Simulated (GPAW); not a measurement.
Consider K (P-1).

```xyz
2
Lattice="4.4144 0.0000 0.0000 -0.0015 4.4191 0.0000 -2.1457 -2.1873 8.0101" Properties=species:S:1:pos:R:3 pbc="T T T"
K     2.2507    1.1296    1.9974
K     0.0165    1.1022    6.0127
```

Absorber: atom 1, with 4 K at 4.41 Å, 1 K at 4.54 Å, 1 K at 4.57 Å and 2 K at 4.59 Å (8-fold, site symmetry 1). Method: GPAW, LDA, excited-electron core hole (neutral cell), 4-atom cell with 6.2 Å between holes, 4×4×3 k points, dipole transitions, Gaussian full width 0.9 eV up to 4 eV, rising linearly to 3.5 eV at 25 eV.

This is not the structure that K takes at ambient pressure and room temperature (bcc); it is a model or a phase of other conditions.

**Question.** What does the K K edge look like?

Main maxima up to 30 eV above the zero (height): 1.7 eV (1.46), 7.0 eV (2.02) and 15.5 eV (1.19). A K edge sees empty p states on the absorber. The total-energy difference is 3612.56 eV. One term is added: -19.73 eV, since the hole is spin-paired here and a spin-polarised one costs that much less in the free atom (computed apart). The photon energy is then 3592.83 eV. The tabulated edge of the element is 3608.4 eV. The functional leaves an error in such absolute values: in the free atom LDA prices this hole 11.1 eV below PBE (computed apart), and PBE is itself good to a few eV.

The K K spectrum (energy from the lowest empty level; intensity scaled to a mean of 1 over the first 20 eV; polarised curves are means over the symmetry-equivalent atoms):

| E (eV) | isotropic | ε ∥ x | ε ∥ z |
| --- | --- | --- | --- |
| -2.0 | 0.00 | 0.00 | 0.00 |
| -1.4 | 0.00 | 0.00 | 0.00 |
| -0.8 | 0.03 | 0.03 | 0.02 |
| -0.2 | 0.38 | 0.43 | 0.29 |
| 0.4 | 0.91 | 0.86 | 1.00 |
| 1.0 | 1.01 | 0.92 | 1.18 |
| 1.6 | 1.43 | 1.72 | 0.84 |
| 2.2 | 1.14 | 1.25 | 0.94 |
| 2.8 | 0.82 | 0.72 | 1.03 |
| 3.4 | 0.59 | 0.61 | 0.57 |
| 4.0 | 0.47 | 0.49 | 0.44 |
| 4.6 | 0.42 | 0.40 | 0.46 |
| 5.2 | 0.62 | 0.52 | 0.83 |
| 5.8 | 1.21 | 0.98 | 1.65 |
| 6.4 | 1.79 | 1.72 | 1.92 |
| 7.0 | 2.02 | 2.09 | 1.88 |
| 7.6 | 1.86 | 1.90 | 1.77 |
| 8.2 | 1.41 | 1.44 | 1.34 |
| 8.8 | 0.97 | 1.05 | 0.81 |
| 9.4 | 0.70 | 0.80 | 0.50 |
| 10.0 | 0.55 | 0.62 | 0.40 |
| 10.6 | 0.53 | 0.57 | 0.45 |
| 11.2 | 0.60 | 0.61 | 0.57 |
| 11.8 | 0.67 | 0.66 | 0.69 |
| 12.4 | 0.74 | 0.71 | 0.81 |
| 13.0 | 0.84 | 0.79 | 0.96 |
| 13.6 | 0.97 | 0.92 | 1.08 |
| 14.2 | 1.09 | 1.06 | 1.15 |
| 14.8 | 1.17 | 1.15 | 1.19 |
| 15.4 | 1.19 | 1.18 | 1.21 |
| 16.0 | 1.18 | 1.16 | 1.23 |
| 16.6 | 1.14 | 1.11 | 1.21 |
| 17.2 | 1.10 | 1.07 | 1.14 |
| 17.8 | 1.05 | 1.06 | 1.05 |
| 18.4 | 1.01 | 1.03 | 0.97 |
| 19.0 | 0.96 | 0.99 | 0.90 |
| 19.6 | 0.91 | 0.94 | 0.85 |
| 20.2 | 0.87 | 0.89 | 0.83 |
| 20.8 | 0.86 | 0.88 | 0.83 |
| 21.4 | 0.87 | 0.89 | 0.84 |
| 22.0 | 0.90 | 0.92 | 0.85 |
| 22.6 | 0.91 | 0.94 | 0.87 |
| 23.2 | 0.92 | 0.94 | 0.88 |
| 23.8 | 0.91 | 0.92 | 0.90 |
| 24.4 | 0.90 | 0.89 | 0.91 |
| 25.0 | 0.89 | 0.88 | 0.92 |
| 25.6 | 0.89 | 0.87 | 0.93 |
| 26.2 | 0.89 | 0.87 | 0.94 |
| 26.8 | 0.90 | 0.87 | 0.95 |
| 27.4 | 0.90 | 0.87 | 0.95 |
| 28.0 | 0.90 | 0.88 | 0.95 |
| 28.6 | 0.91 | 0.88 | 0.96 |
| 29.2 | 0.92 | 0.89 | 0.97 |
| 29.8 | 0.93 | 0.91 | 0.98 |
| 30.4 | 0.94 | 0.92 | 0.98 |
| 31.0 | 0.96 | 0.95 | 0.97 |
| 31.6 | 0.97 | 0.97 | 0.95 |

The holes are only 6.2 Å apart, so the shape is probably not converged with cell size; no larger cell was run here. The mesh is coarse (0.27 Å⁻¹ between points), so small maxima may be mesh ripples. The structure is a computed Materials Project entry and may be a hypothetical form.

Measured cost of the runs behind these results (GPAW, LDA, K, cutoff 430 eV), all on 4 MPI ranks of AMD EPYC 9R45 (Zen 5), shared host:

| run | atoms | k-mesh | spectrum's k-mesh | empty bands | core hole | wall time |
| --- | --- | --- | --- | --- | --- | --- |
| SCF | 2 | 5×5×3 | – | – | – | 4.5 s |
| core-level spectrum | 4 | 3×3×2 | 4×4×3 | 188 | XCH | 67 s |

[Banner, clock and machine lines of the logs are left out without a mark of their own.]

[Logs are printed without paths, hosts, clocks, repeated set-up lines and the standing remarks that a program may print on its own settings, such as how far it seeks lower states.]

[Hosts, paths, dates, database ids (printed as entryN), source tags and the programs' standing remarks are cut or masked in the printed files.]

[Lists of maxima count a maximum above −3 eV only where it reaches 4 % of the highest in the window and stands out from its surroundings by 2 % of it (1.5 % where it reaches 55 %); shoulders and weaker maxima are passed over, and of the rest the first, up to two pre-edge ones and the few strongest are named.]
